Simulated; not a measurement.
# WS2 (Tungstenite): G0W0 against the exchange fraction of its start, part 2 of 2

How do the start's gap and the G0W0 gap of WS2 (Tungstenite) follow the exact-exchange fraction?

G0W0 on a series of starts, plane waves, PAW. Known limits of the many-body steps: not at the basis limit; no spin-orbit coupling; coarse k mesh.

So far. Step 5 (Start PBE with 20 % screened exact exchange): Against the run with 6×6×2 mesh, 442 empty bands, screening to 150 eV, PAW set soft_1 files on PBE with 15 % screened exact exchange, the gap moves by +0.04 eV, while the start moved by +0.11 eV.

## 6. Start PBE with 75 % screened exact exchange

This step: G0W0 on PBE, screened, (fraction 0.75, omega 0.2078 1/A), plane waves, PAW; PAW set soft_1.

Input file input.yaml:

```yaml
crystal:
  lattice:
    - [3.1532, 0.0, 0.0]
    - [-1.5766, 2.7307513032, 0.0]
    - [0.0, 0.0, 12.323]
  atoms:
    - { symbol: W, position: [0.3333333333, 0.6666666667, 0.25] }
    - { symbol: W, position: [0.6666666667, 0.3333333333, 0.75] }
    - { symbol: S, position: [0.3333333333, 0.6666666667, 0.6225] }
    - { symbol: S, position: [0.6666666667, 0.3333333333, 0.1225] }
    - { symbol: S, position: [0.3333333333, 0.6666666667, 0.8775] }
    - { symbol: S, position: [0.6666666667, 0.3333333333, 0.3775] }
kpoints:
  mp_grid: { grid: [6, 6, 2] }
hamiltonian:
  xc:
    exchange: pbe
    correlation: pbe
    exx: { coeff: 0.75, omega: 0.2078 }
  pseudopotentials: { kind: paw, paw: { folder: soft_1 } }
scf:
  occupations: { method: fixed }
gw:
  n_empty_bands: 442
  ecut_chi: 150.0
  qp_bands: [v2, c2]
  qp_kpoints: band_edges
  screening: { model: contour_deformation }
```

Command:

```bash
> dft run input.yaml --threads 4 --pin off --max-ram 138240MiB --backend cuda --events-out ev --progress --plain --runs-dir out --devices 1 --max-vram 26GiB
```

Numbers of over 12 decimals in the logs are rounded to 6 here.

The log of the run:

```text
GPUs: using 1 of 1 available (devices: 1).
[...]
GPU FFT provider: cuFFT
GPU libraries: cuBLAS 13.8.2, cuFFT 12.4.0, cuSOLVER 12.3.4
Crystal: 6 atoms, lattice volume = 106.108 Å³
Basis set: ecut = 420 eV, 2057 PW (Γ)
Bands: 32, of which v1, the nominal top of the filled ones, is band 26 counted from 1 (25 counted from 0)
Symmetry: 24 space group operations
[...]
k-points: 14 of 72
[...]
1    27     15.1944   -13.3879    -3.9842   -16.8601  0.8148    14.6845    14.6824  root
     1    28     15.1944   -13.3879    -3.9842   -16.8601  0.8148    14.6845    14.6824  root
[...]
13    25     10.0091   -18.4573     0.3436   -18.4896  0.8222    10.3843    10.3850  root
    13    26     10.0091   -18.4573     0.3436   -18.4896  0.8222    10.3843    10.3850  root
    13    27     13.4522   -15.3557    -3.5845   -18.7770  0.8189    13.2890    13.2888  root
    13    28     13.4522   -15.3557    -3.5845   -18.7770  0.8189    13.2890    13.2888  root
[key lines of the parts left out:]
Free energy (F): -24397.737623 eV
Fermi energy:    10.639766 eV
```

The job ended after 52 s (1 × NVIDIA H100 80GB HBM3 (shared by 3 runs) with 4 threads of AMD EPYC 7R13 (Zen 3), shared host; peak memory 2.2 GiB; 72 s of CPU time).

Numbers from this step:

```yaml
bands_summed: 468
rpa_eps_infinity_on_this_mesh_eigenvalues: 3.915, 7.947, 7.947
plane_waves_in_the_screening_matrix: 439
g0w0_gap_on_the_mesh: 1.974 eV
k_of_the_valence_top: 0, 0, 0
k_of_the_conduction_bottom: 0.1667, 0.1667, 0
starting_gap_on_the_mesh: 2.728 eV
least_direct_g0w0_gap_on_the_computed_points: 2.778 eV
```

Against the run with 6×6×2 mesh, 442 empty bands, screening to 150 eV, PAW set soft_1 files on PBE with 20 % screened exact exchange, the gap moves by +0.44 eV, while the start moved by +1.34 eV.

## 7. Start PBE with 90 % screened exact exchange

This step: G0W0 on PBE, screened, (fraction 0.9, omega 0.2078 1/A), plane waves, PAW; PAW set soft_1.

Changes to input.yaml since step 6:

```diff
@@ -18,3 +18,3 @@
     correlation: pbe
-    exx: { coeff: 0.75, omega: 0.2078 }
+    exx: { coeff: 0.9, omega: 0.2078 }
   pseudopotentials: { kind: paw, paw: { folder: soft_1 } }
```

The log of the run:

```text
GPUs: using 1 of 1 available (devices: 1).
[...]
GPU FFT provider: cuFFT
GPU libraries: cuBLAS 13.8.2, cuFFT 12.4.0, cuSOLVER 12.3.4
Crystal: 6 atoms, lattice volume = 106.108 Å³
Basis set: ecut = 420 eV, 2057 PW (Γ)
Bands: 32, of which v1, the nominal top of the filled ones, is band 26 counted from 1 (25 counted from 0)
Symmetry: 24 space group operations
[...]
k-points: 14 of 72
[...]
1    27     15.4444   -13.3532    -3.9017   -16.5715  0.8228    14.7644    14.7610  root
     1    28     15.4444   -13.3532    -3.9017   -16.5715  0.8228    14.7644    14.7610  root
[...]
13    25      9.8078   -18.3638     0.3154   -18.5621  0.8315    10.3204    10.3215  root
    13    26      9.8078   -18.3638     0.3154   -18.5621  0.8315    10.3204    10.3215  root
    13    27     13.5317   -15.2990    -3.5119   -18.5741  0.8280    13.2953    13.2949  root
    13    28     13.5317   -15.2990    -3.5119   -18.5741  0.8280    13.2953    13.2949  root
[key lines of the parts left out:]
Free energy (F): -24400.596756 eV
Fermi energy:    10.384519 eV
```

Wall time 62 s (1 × NVIDIA H100 80GB HBM3 (shared by 3 runs) with 4 threads); peak memory 2.1 GiB.

Numbers from this step:

```
bands summed                                 : 468
RPA ε∞ on this mesh (eigenvalues)            : 3.704, 7.328, 7.328
plane waves in the screening matrix          : 439
G0W0 gap on the mesh                         : 2.094 eV
k of the valence top                         : 0, 0, 0
k of the conduction bottom                   : 0.1667, 0.1667, 0
starting gap on the mesh                     : 3.141 eV
least direct G0W0 gap on the computed points : 2.849 eV
```

Against the run with 6×6×2 mesh, 442 empty bands, screening to 150 eV, PAW set soft_1 files on PBE with 75 % screened exact exchange, the gap moves by +0.12 eV, while the start moved by +0.41 eV.

## 8. The series

All with 6×6×2 mesh, 442 empty bands, screening to 150 eV, PAW set soft_1 files. The hybrids mix exact exchange into PBE, at short range alone; the row at zero is PBE. Times are wall times on 1 × NVIDIA H100 80GB HBM3 (shared by 3 runs) with 4 threads of AMD EPYC 7R13 (Zen 3), shared host, good to a factor of about two.

```csv
exact-exchange fraction,starting gap (eV),G0W0 gap (eV),shift (eV),mean RPA ε∞,time
0,0.98,1.37,+0.39,11.26,27 s
0.1,1.18,1.45,+0.27,10.27,59 s
0.15,1.28,1.49,+0.21,9.84,55 s
0.2,1.39,1.53,+0.14,9.44,48 s
0.75,2.73,1.97,−0.75,6.60,52 s
0.9,3.14,2.09,−1.05,6.12,62 s
```

The parts of the quasiparticle energy at the two band edges (eV; QP = start + Σx + Σc − Vxc):

| run | edge | start | Σx | Σc | Vxc | Z | QP |
| --- | --- | --- | --- | --- | --- | --- | --- |
| PBE | valence top | 11.72 | -19.49 | 0.43 | -18.80 | 0.76 | 11.46 |
| PBE | conduction bottom | 12.70 | -12.98 | -3.80 | -16.91 | 0.77 | 12.83 |
| PBE with 90 % screened exact exchange | valence top | 10.38 | -19.53 | 0.52 | -19.64 | 0.83 | 11.01 |
| PBE with 90 % screened exact exchange | conduction bottom | 13.53 | -12.29 | -3.57 | -15.44 | 0.84 | 13.11 |

For a hybrid start, Vxc holds its share of exact exchange.

## 9. Summary of results

```json
{"PBE": "start 0.98 eV, G0W0 1.37 eV", "PBE with 10 % screened exact exchange": "start 1.18 eV, G0W0 1.45 eV", "PBE with 15 % screened exact exchange": "start 1.28 eV, G0W0 1.49 eV", "PBE with 20 % screened exact exchange": "start 1.39 eV, G0W0 1.53 eV", "PBE with 75 % screened exact exchange": "start 2.73 eV, G0W0 1.97 eV", "PBE with 90 % screened exact exchange": "start 3.14 eV, G0W0 2.09 eV", "known limits": "not at the basis limit; no spin-orbit coupling; coarse k mesh"}
```

From 0 to 0.9 the starting gap changes by +2.16 eV and the G0W0 gap by +0.72 eV, while the mean ε∞ goes from 11.26 to 6.12. Bands and cutoff are finite, so the gap is not at the basis limit. The miss can reach some tenths of an eV and take either sign; the mesh is an error of its own. The 6×6×2 mesh is coarse for this cell (its supercell is 19 Å along the shortest edge). The RPA ε∞ on it, from the PBE start, is 5.92 and 13.93; such meshes misread the long-range screening, most where the gap is narrow. The many-body steps are scalar-relativistic: spin-orbit coupling is not in them.

[Paths, hosts, dates, memory and timing lines, banners, echoed tables and standing remarks are left out of the program output.]

[Logs are printed without paths, hosts, clocks, repeated set-up lines and the standing remarks that a program may print on its own settings, such as how far it seeks lower states.]

[Runs of the session that timed out or met a known fault of the program may be left out.]

[Cells called generated may have been cut or substituted from an entry of the Crystallography Open Database or the Materials Project.]

[Hosts, paths, dates, database ids (printed as entryN), source tags and the programs' standing remarks are cut or masked in the printed files.]
